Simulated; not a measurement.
# Lattice dynamics of BN (Fmm2), part 4 of 4

Aim: the vibrations of BN (Fmm2), their spectra, and whether the structure is stable.

DFT LDA, scalar-relativistic, plane waves, PAW; PAW set soft_1.

So far, highest frequency on the path or at a solved wavevector (cm⁻¹): step 5 (phonons on a q mesh) 1616. Also lowest frequency on the path (cm⁻¹): step 5 -40.2. The relaxed cell has a, b, c = 2.490, 6.556, 4.306 Å (conventional setting).

**6. The same by displaced supercells**

Finite displacements in a 2×2×2 supercell give force constants from forces alone. They are exact at the wavevectors that the supercell holds, where they check the linear-response result.

input.yaml reads:

```yaml
crystal:
  lattice:
    - [0.0, 3.2780964121, 2.1527942673]
    - [1.2448199716, 0.0, 2.1527942673]
    - [1.2448199716, 3.2780964121, 0.0]
  atoms:
    - { symbol: B, position: [0.0001266222, 0.0001266222, 0.9998733778] }
    - { symbol: "N", position: [0.6665733678, 0.6665733678, 0.3334266322] }
kpoints:
  mp_grid: { grid: [12, 12, 12] }
hamiltonian:
  xc: lda
  pseudopotentials: { kind: paw, paw: { folder: soft_1 }, xc_functional: pbe }
scf:
  occupations: { method: fixed }
output:
  eigenvalues: true
phonons:
  method: fd
  supercell: [2, 2, 2]
  temperatures: { t_max: 1000, t_step: 50 }
  qpath:
    path:
      - [[0.0, 0.0, 0.0], [0.5, 0.0, 0.5], [1.0, 0.5, 0.5], [0.5, 0.5, 0.0], [0.0, 0.0, 0.0], [0.0, 0.36963916, 0.36963916]]
      - [[1.0, 0.63036084, 0.63036084], [1.0, 0.5, 0.5]]
      - [[0.5, 0.0, 0.5], [0.5, 0.29753843, 0.79753843]]
      - [[0.5, 0.70246157, 0.20246157], [0.5, 0.5, 0.0]]
    npoints: 10
  non_analytic_term:
    high_frequency_dielectric_tensor: [[4.8823, 0.0, 0.0], [0.0, 2.7329, 0.0], [0.0, 0.0, 4.9133]]
    born_effective_charges:
      - { species: B, tensor: [[2.6968, 0.0, 0.0], [0.0, 0.7207, 0.0], [0.0, 0.0, 2.691]] }
      - { species: "N", tensor: [[-2.6968, 0.0, 0.0], [0.0, -0.7207, 0.0], [0.0, 0.0, -2.691]] }
    source: "zone-centre run at this cell"
```

The run is started by

```
$ dft run input.yaml --threads 4 --pin off --max-ram 10240MiB --backend cpu --events-out ev --progress --plain --runs-dir out
```

Numbers of over 12 decimals in the logs are rounded to 6 here.

What it wrote:

```text
[...]
Crystal: 16 atoms, lattice volume = 140.556 Å³
Basis set: ecut = 420 eV, 2751 PW (Γ)
Bands: 48, of which v1, the nominal top of the filled ones, is band 32 counted from 1 (31 counted from 0)
Symmetry: 32 space group operations
k-points: 46 of 216 (time reversal used)
[...]
SCF iter   1: F=—  HF=-4210.787068 eV  |F-HF|=—  |Δ(HF+E_count)|=         —  Δρ=1.81e-7  dr2=2.77e-11  ethr=1.00e-12  ⟨swp⟩=3.0  Hψ=5536  notcnv=0
[...]
SCF iter   2: F=-4210.787068 eV  HF=-4210.787068 eV  |F-HF|=0.00e0  |Δ(HF+E_count)|=  5.46e-12  Δρ=8.36e-8  dr2=5.11e-12  ethr=1.00e-12  ⟨swp⟩=3.9  Hψ=5563  notcnv=0
SCF 1 converged in 2 iterations: F = -4210.787068 eV  dr2 = 5.11e-12
[...]
Symmetry: 1 space group operations
k-points: 112 of 216 (time reversal used)
[...]
SCF iter   8: F=-4210.786944 eV  HF=-4210.786944 eV  |F-HF|=0.00e0  |Δ(HF+E_count)|=  1.00e-11  Δρ=3.72e-8  dr2=1.96e-12  ethr=1.00e-12  ⟨swp⟩=4.9  Hψ=21064  notcnv=0
SCF 2 converged in 8 iterations: F = -4210.786944 eV  dr2 = 1.96e-12
[...]
SCF iter   4: F=-4210.786946 eV  HF=-4210.786946 eV  |F-HF|=9.09e-13  |Δ(HF+E_count)|=  9.09e-13  Δρ=3.50e-8  dr2=1.23e-12  ethr=1.00e-12  ⟨swp⟩=5.6  Hψ=20117  notcnv=0
SCF 3 converged in 4 iterations: F = -4210.786946 eV  dr2 = 1.23e-12
[...]
SCF iter   7: F=-4210.786946 eV  HF=-4210.786946 eV  |F-HF|=9.09e-13  |Δ(HF+E_count)|=  2.27e-11  Δρ=6.54e-8  dr2=5.69e-12  ethr=1.00e-12  ⟨swp⟩=4.8  Hψ=21212  notcnv=0
SCF 4 converged in 7 iterations: F = -4210.786946 eV  dr2 = 5.69e-12
[...]
SCF iter   4: F=-4210.786944 eV  HF=-4210.786944 eV  |F-HF|=1.82e-12  |Δ(HF+E_count)|=  2.73e-12  Δρ=2.76e-8  dr2=7.76e-13  ethr=1.00e-12  ⟨swp⟩=5.0  Hψ=21759  notcnv=0
SCF 5 converged in 4 iterations: F = -4210.786944 eV  dr2 = 7.76e-13
[...]
SCF converged after 2 iterations
Free energy (F): -4210.787068 eV
[...]
Internal energy: -4210.787068 eV  (E = F + TS)
E sigma→0 (E₀):  -4210.787068 eV
Fermi energy:    4.853987 eV
[...]
--- Forces (eV/Å), atoms counted from 1 ---
  atom   1  B      0.00000000     0.00000000    -0.00056896
  atom   2  N     -0.00000000    -0.00000000     0.00056868
  atom   3  B      0.00000000     0.00000000    -0.00056896
  atom   4  N      0.00000000     0.00000000     0.00056868
  atom   5  B     -0.00000000     0.00000000    -0.00056896
  atom   6  N     -0.00000000     0.00000000     0.00056868
  atom   7  B      0.00000000    -0.00000000    -0.00056896
  atom   8  N     -0.00000000     0.00000000     0.00056868
  atom   9  B     -0.00000000     0.00000000    -0.00056896
  atom  10  N      0.00000000     0.00000000     0.00056868
  atom  11  B     -0.00000000    -0.00000000    -0.00056896
  atom  12  N      0.00000000     0.00000000     0.00056868
  atom  13  B      0.00000000    -0.00000000    -0.00056896
  atom  14  N     -0.00000000     0.00000000     0.00056868
  atom  15  B      0.00000000    -0.00000000    -0.00056896
  atom  16  N     -0.00000000     0.00000000     0.00056868
  max |Σ_I F_I| component: 2.19e-6 eV/Å
--- Band table (eV; the first three rows and the last of 46) ---
  k-point 0: bands = [... 28 lower, 3.7530, 3.7530, 3.7530, 4.4878, 8.2508, 9.2670, 9.2670, 9.2670, ... 12 higher]
  k-point 1: bands = [... 28 lower, 3.3147, 3.5931, 3.7772, 4.4142, 8.6014, 9.4919, 9.5633, 9.9855, ... 12 higher]
  k-point 2: bands = [... 28 lower, 2.9642, 3.2736, 3.8635, 4.2322, 9.4225, 10.0479, 10.0947, 10.8837, ... 12 higher]
  k-point 45: bands = [... 28 lower, 3.5128, 3.5128, 3.5128, 3.5128, 10.3311, 10.3311, 10.3311, 10.3311, ... 12 higher]
--- Phonons: 4 displaced members + reference (amplitude 0.0025 Å, Σ member SCF iterations 23) ---
  symmetry images taken by strict's conditions (phonons.symmetry_images: auto; settled by no image being taken that strict refuses)
  ASR residual: 4.351e-4 → 0.000e0 eV/Å²; symmetrization residual: 1.896e-4 eV/Å²
  largest component of a force at the reference: 5.7e-4 eV/Å
  ASR residual per site (eV/Å²): 2.93e-4 4.35e-4
  Γ frequencies (cm⁻¹): 0.00 0.00 0.00 763.55 1387.84 1388.53
[...]
```

The job ended after 54 s (4 threads of Arm Neoverse V1, shared host; peak memory 0.92 GiB).

Numbers from this step:

```yaml
atoms_in_the_supercell: 16
sum_rule_residual_before_enforcement: 4.35e-4 eV/Å²
lowest_optical_zone_centre_mode: 763.5 cm⁻¹
```

At Γ the two methods differ by at most 0.0 cm⁻¹.

**7. Outcome**

```
space group after relaxation (within 0.01 Å)            : Fmm2
volume per atom                                         : 8.78 Å³
gap on the k-mesh                                       : 3.40 eV
highest optical mode at the zone centre (no LO-TO term) : 1389 cm⁻¹
top of the zone-centre spectrum with the field          : 1616 cm⁻¹
lowest optical zone-centre mode                         : 764 cm⁻¹
mean high-frequency dielectric constant                 : 4.18
mean static dielectric constant                         : 5.46
largest Born charge (third of the trace)                : 2.04 e
lowest mode on the q mesh (acoustic modes at Γ apart)   : -40.2 cm⁻¹
highest frequency on the path or at a solved wavevector : 1616 cm⁻¹
imaginary modes on the 4×4×4 q mesh                     : yes
```

What this shows: Modes are clearly imaginary (beyond 10i cm⁻¹) at 2 of the 18 irreducible wavevectors, most at q = (-0.5, 0, -0.5) (40.2i cm⁻¹), so this structure is not a minimum of the energy. Without the field, the optical modes at Γ span 764 to 1389 cm⁻¹. With the macroscopic field of the longitudinal modes the top of the zone-centre spectrum lies at 1616 cm⁻¹, against 1389 cm⁻¹ without it. Lattice motion raises the mean dielectric constant from 4.176 to 5.465. The strongest infrared line is at 1388 cm⁻¹. Finite displacements and linear response differ by 0.0 cm⁻¹ in the highest zone-centre mode. The program warns that the interpolation holds no quadrupole term, so branches close to Γ can be off in this crystal. The PAW files were made for PBE and serve the other functionals too. These are harmonic frequencies at zero temperature: anharmonic shifts, linewidths and thermal expansion are left out.

[Logs are printed without paths, hosts, clocks, repeated set-up lines and the standing remarks that a program may print on its own settings, such as how far it seeks lower states.]

[Hosts, paths, dates, database ids (printed as entryN), source tags and the programs' standing remarks are cut or masked in the printed files.]
